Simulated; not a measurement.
# The vacancy V_O (site 1) in HfO2 (P2_1/c) at charge +1, part 2 of 2

How does the lattice of HfO2 (P2_1/c) respond to V_O (site 1) at charge +1, and which states lie at the filling edge? The model is a cell of 48 host atoms with 1 O taken out.

Plane-wave PAW DFT, r2SCAN; relaxation and single points of a defect supercell at fixed charge in a uniform background.

So far: Starting point; Geometry, r2SCAN.

### Step 3. Single point

Level of this step: plane-wave PAW DFT, r2SCAN; single point of a charged defect supercell on the structure relaxed with r2SCAN; PAW set soft_1.

The relaxed structure is kept and the sampling changed to a 2×2×2 shifted mesh. This run also reports how far each state near the gap is spread, and the spin density at the nuclei.

The sampling is now a 2×2×2 shifted mesh.

Contents of qp1_M1.point/input.yaml:

```yaml
crystal:
  checkpoint: "../qp1_M1.relax.run"
  host: checkpoint
total_charge: 1
basis:
  ecutwfc: 500
  xc_grid: 2
hamiltonian:
  xc: r2scan
  pseudopotentials: { kind: paw, paw: { folder: soft_1 } }
kpoints:
  mp_grid: { grid: [2, 2, 2], shift: [0.5, 0.5, 0.5] }
magnetization:
  spin_polarized: true
  initial_magnetization: 1
  spin_locking: { lock_magnetization: hard }
scf:
  occupations: { method: fermi_dirac, width: 0.01 }
  max_iter: 80
output:
  forces: true
  eigenvalues: true
  charged_corrections:
    epsilon: [[5.04, 0.0, 0.14], [0.0, 5.07, 0.0], [0.14, 0.0, 4.75]]
    static_epsilon: [[20.65, 0.0, 1.35], [0.0, 18.84, 0.0], [1.35, 0.0, 15.26]]
    defect_position: [0.618025, 0.46321, 0.602813]
  eigenstates: { localisation: true }
  populations: true
  efg: {}
checkpoint:
  read: "../qp1_M1.relax.run"
  write: "../qp1_M1.point.run"
  compress: false
  write_wavefunctions: false
  write_every: 100000
```

Command:

```
$ dft run input.yaml --threads 4 --pin off --max-ram 15073MiB --backend cpu --events-out ev --progress --plain --runs-dir out
```

Numbers of over 12 decimals in the logs are rounded to 6 here.

The log of the run:

```text
[...]
crystal.checkpoint: the structure is that of <dir>, a `relax` run, at its step 5: its result, under r2scan at a charge of 1 e; 47 atoms read, 0 with a starting moment; crystal.structure_sha256 for this input is
Hf: output.efg is read without spin–orbit coupling, which moves field gradients at and beside such atoms by some per cent and up to a factor of two; PAW files take it under magnetization.noncollinear and magnetization.spin_orbit
[...]
Crystal: 47 atoms, lattice volume = 553.827 Å³
Basis set: ecut = 500 eV, 14069 PW (Γ), exchange–correlation on 144×128×144 points (8 copies of the dense FFT grid, shifted against one another)
Bands: 362, of which v1, the nominal top of the filled ones, is band 301 counted from 1 (300 counted from 0)
Symmetry: 1 space group operations
[...]
k-points: 4 of 8 (time reversal used)
[...]
Stability of the state it starts from, as read at its close in the collinear treatment: not read, because the mixer in use, unlike msr1, does not test its closes by its own steps (another_mixer); its run was given moments
Starting moments: Σ|m| = 1 μB on 47 of 47 sites; this step starts from the density that it was given
[...]
SCF iter   8: F=-269477.267667 eV  HF=-269477.267667 eV  |F-HF|=2.39e-9  |Δ(HF+E_count)|=   2.74e-9  Δρ=8.81e-7 (↑8.79e-7 ↓8.81e-7)  dr2=1.13e-8  dr2_τ=1.46e-10  dr2_m=9.73e-11  M=1.000 μB ∫|m|=1.050 μB  ethr=9.41e-12  ⟨swp⟩=3.0  Hψ=7736  notcnv=0
SCF 1 converged in 8 iterations: F = -269477.267667 eV  dr2 = 1.13e-8
[...]
this state was not tested for a lower state beside it, because the mixer in use, unlike msr1, does not test its closes by its own steps (another_mixer; see scf.mixing.algorithm and scf.lower_state_search)
SCF converged after 8 iterations
Magnetization: 1.0000 μB (301.0000 up, 300.0000 down)
Absolute magnetization: 1.0491 μB (∫|ρ↑−ρ↓|, with the PAW one-centre terms)
[...]
Per-site moments (μB) at R_I (Å): [(0.00092955, 0.837429), (0.00115591, 0.840372), (0.017048, 0.817228), [... 44 left out ...]
Free energy (F): -269477.267667 eV
[...]
Internal energy: -269477.267667 eV  (E = F + TS)
E sigma→0 (E₀):  -269477.267667 eV
Fermi energy:    15.322523 (↑ 15.863178, ↓ 14.201527) eV
[...]
--- Forces (eV/Å), atoms counted from 1 ---
  atom   1  Hf    -0.01086604    -0.01306202     0.01076773
  atom   2  Hf    -0.00693479    -0.00369250    -0.01434847
  atom   3  Hf     0.00359236    -0.00582089     0.00657886
  [... 4 atoms left out ...]
  atom   8  Hf     0.00258684     0.00614737     0.00853387
  [... 1 atom left out ...]
  atom  10  Hf     0.03074257    -0.00911099    -0.00472984
  [... 4 atoms left out ...]
  atom  15  Hf    -0.00113588     0.00770420    -0.00488686
  [... 1 atom left out ...]
  atom  17  O     -0.01036519    -0.00326928     0.00442819
  [... 2 atoms left out ...]
  atom  20  O     -0.00694023    -0.00235782    -0.01872114
  [... 1 atom left out ...]
  atom  22  O     -0.02838598     0.00124053    -0.00842894
  [... 1 atom left out ...]
  atom  24  O     -0.01578908    -0.01728038    -0.00758556
  [... 7 atoms left out ...]
  atom  32  O     -0.00304441     0.01486187     0.01630939
  [... 10 atoms left out ...]
  atom  43  O     -0.00227730    -0.00637413    -0.00929916
  [... 4 atoms left out ...]
  max |Σ_I F_I| component: 1.10e-3 eV/Å
--- PAW observables at the nuclei: V_zz in 10²¹ V/m², potentials from the cell's mean, atoms counted from 1 ---
  [... 4 lines on atoms farther from the defect left out ...]
  atom   3  Hf V_zz =   +27.990843   η = 0.3731   by run symmetry: allowed
            electrostatic potential = -14184.975900 V   contact ρ = 8672083.646528 e/Å³   contact ρ_s (e/Å³): all electrons +1.458712, valence +1.369349
  [... 8 lines on atoms farther from the defect left out ...]
  atom   8  Hf V_zz =   +16.368449   η = 0.7696   by run symmetry: allowed
[...]
atom  10  Hf V_zz =   +30.110004   η = 0.4330   by run symmetry: allowed
[...]
atom  15  Hf V_zz =   +29.514533   η = 0.6258   by run symmetry: allowed
[...]
atom  17  O  V_zz =    +1.625796   η = 0.2573   by run symmetry: allowed
[...]
atom  20  O  V_zz =    +1.451672   η = 0.3003   by run symmetry: allowed
[...]
atom  22  O  V_zz =    -1.890322   η = 0.6967   by run symmetry: allowed
[...]
atom  24  O  V_zz =    +1.601517   η = 0.8707   by run symmetry: allowed
[...]
atom  32  O  V_zz =    +0.902033   η = 0.6510   by run symmetry: allowed
[...]
atom  43  O  V_zz =    +2.433785   η = 0.9255   by run symmetry: allowed
[...]
F Makov-Payne    = n/a  (the rows are of the electrons' constant alone; dft place-levels tells what screens the charge)
[...]
--- Band table (eV; the first three rows and the last of 8) ---
[...]
[... further k-points left out ...]
--- Löwdin populations: 47 sites ---
  site symbol       q [e]    m [muB]
     0     Hf     24.4662     0.0044
     1     Hf     24.4675     0.0039
     2     Hf     24.5563     0.1326
  [... 4 atoms left out ...]
     7     Hf     24.5615     0.1377
  [... 1 atom left out ...]
     9     Hf     24.5920     0.2291
  [... 4 atoms left out ...]
    14     Hf     24.5765     0.2096
  [... 1 atom left out ...]
    16      O      6.7194     0.0093
  [... 2 atoms left out ...]
    19      O      6.7252     0.0088
  [... 1 atom left out ...]
    21      O      6.7156     0.0088
  [... 1 atom left out ...]
    23      O      6.7248     0.0165
  [... 7 atoms left out ...]
    31      O      6.6711     0.0087
  [... 10 atoms left out ...]
    42      O      6.6770     0.0246
  [... 4 atoms left out ...]
  spilling = 0.002770 (of n_electrons = 601.000000)
```

Elapsed: 3.8 min, on 4 threads of Arm Neoverse V2, shared host; peak memory 5.3 GiB.

Under r2SCAN at a 2×2×2 shifted mesh the largest force component on this structure is 0.03 eV/Å.

From eigenstates.tsv, first k-point; energies on the run's zero. The participation number counts the atoms that a state is spread over, of 47; bands count from 0.

```csv
spin,band,energy (eV),occupation,participation,largest share on,share
down,294,11.809,1.00,27.3,O29,0.07
down,295,11.852,1.00,30.0,O37,0.06
down,296,12.032,1.00,19.6,O41,0.09
down,297,12.072,1.00,15.7,O42,0.13
down,298,12.109,1.00,18.8,O41,0.09
down,299,12.129,1.00,15.4,O37,0.14
down,300,16.074,0.00,10.0,Hf10,0.18
down,301,17.294,0.00,32.5,Hf15,0.07
down,302,17.369,0.00,32.9,Hf15,0.06
down,303,17.560,0.00,26.3,Hf10,0.08
down,304,17.689,0.00,28.3,Hf15,0.08
up,295,11.845,1.00,29.7,O37,0.07
up,296,12.024,1.00,19.9,O41,0.09
up,297,12.062,1.00,15.7,O42,0.13
up,298,12.098,1.00,18.2,O41,0.11
up,299,12.121,1.00,14.4,O37,0.14
up,300,14.626,1.00,10.4,Hf10,0.18
up,301,17.204,0.00,22.0,Hf15,0.12
up,302,17.345,0.00,33.0,Hf15,0.06
up,303,17.469,0.00,27.3,Hf3,0.09
up,304,17.629,0.00,23.5,Hf15,0.13
up,305,17.740,0.00,28.0,Hf9,0.07
```

Under r2SCAN at the first k-point of a 2×2×2 shifted mesh, the highest filled state is spin up, spread over 10 of 47 atoms, and the lowest empty one, 1.45 eV above it, is spin down, spread over 10 of 47 atoms.

Löwdin populations of the atoms near the centre, and their excess over far atoms of the same element, which can also hold differences between inequivalent host sites (the log counts sites from 0):

```
atom  distance from the centre (Å)  electrons  excess
Hf10                          2.22     24.592   0.123
Hf15                          2.23     24.576   0.107
 Hf3                          2.32     24.556   0.087
 Hf8                          2.34     24.561   0.092
 O24                          2.44      6.725   0.035
 O43                          2.44      6.677  -0.013
 O20                          2.57      6.725   0.035
 O17                          2.59      6.719   0.030
```

The largest moments in the atoms' spheres: Hf10 0.04, Hf15 0.03, O43 0.03, O24 0.02, Hf8 0.02, Hf3 0.02 μB.

Contact couplings A = (2/3) μ0 ge μB gN μN ρs / (2S h), for each element's most abundant magnetic isotope:

```csv
atom,isotope,distance from the centre (Å),contact spin density (e/Å³),A (MHz)
Hf15,177Hf,2.23,3.01,80.8
Hf10,177Hf,2.22,2.53,68.1
Hf3,177Hf,2.32,1.46,39.2
Hf4,177Hf,4.48,0.747,20.1
O24,17O,2.44,0.210,-18.9
O43,17O,2.44,0.188,-16.9
O17,17O,2.59,0.160,-14.3
O46,17O,4.28,0.122,-10.9
O22,17O,2.68,0.0987,-8.9
O20,17O,2.57,0.0965,-8.7
```

From the caveats of place-levels on the r2SCAN run of this state at a 2×2×2 shifted mesh, each cut to its opening words:

- charge +1 (1 μB): its displacements don't fall off away from the defect: farther atoms stand 0.019 Å off the host's places
- charge +1 (1 μB): flagged: stability check not made

### Step 4. Outcome

| Item | Value |
| --- | --- |
| charge | +1 |
| total moment | 1.00 μB, locked in the input |
| energy gained in the first finished relaxation of this state as set up | 1.50 eV, from the randomly displaced start |
| largest displacement from the ideal sites | 0.14 Å |
| atoms nearest to the centre | Hf 2.22, Hf 2.23, Hf 2.32, Hf 2.34, O 2.44, O 2.44 Å |
| correction by place-levels, image charge and alignment (r2SCAN) | -0.06 eV |
| highest filled state at the first k-point | spin up, spread over 10 of 47 atoms |
| lowest empty state at the first k-point | 1.45 eV above it, spin down, spread over 10 of 47 atoms |
| largest contact hyperfine coupling | 81 MHz (177Hf, Hf15) |

What this shows: At charge +1 the cell relaxes by 1.50 eV from its start (a figure that depends in part on that start) in its first finished relaxation; after the last one (r2SCAN) atoms stand up to 0.14 Å from the ideal sites; at the first k-point the highest filled state is spread over 10 of 47 atoms and the lowest empty one lies 1.45 eV above it. place-levels (r2SCAN) holds charge +1 at 1 μB, and puts (+2/+1) at 2.58 eV and (+1/0) at 2.95 eV above the valence top, with a gap of 4.60 eV. The energy fell by 1.505 eV from the randomly displaced start; against the sites as typed, O24 ends farthest off, by 0.14 Å, once the mean shift is taken out. Against a neutral run at the same places, place-levels reads the difference in charge as narrow (0.89 Å where it is widest against the cell, wide from 1.17 Å); the carrier so read can be that of either run. Limits: the images are only 8.5 Å apart; r2SCAN makes the gap too small and tends to spread out bound carriers; spin–orbit coupling, which can matter with heavy atoms, is left out.

[Logs are printed without paths, hosts, clocks, repeated set-up lines and the standing remarks that a program may print on its own settings, such as how far it seeks lower states.]

[Hosts, paths, dates, database ids (printed as entryN), source tags and the programs' standing remarks are cut or masked in the printed files.]

[A defect's name tells the site on which it was built; relaxed atoms can leave that site.]

[For some hosts the program warned that the k-mesh of the response run may be too coarse for force constants and the static dielectric constant; such warnings are not shown here.]
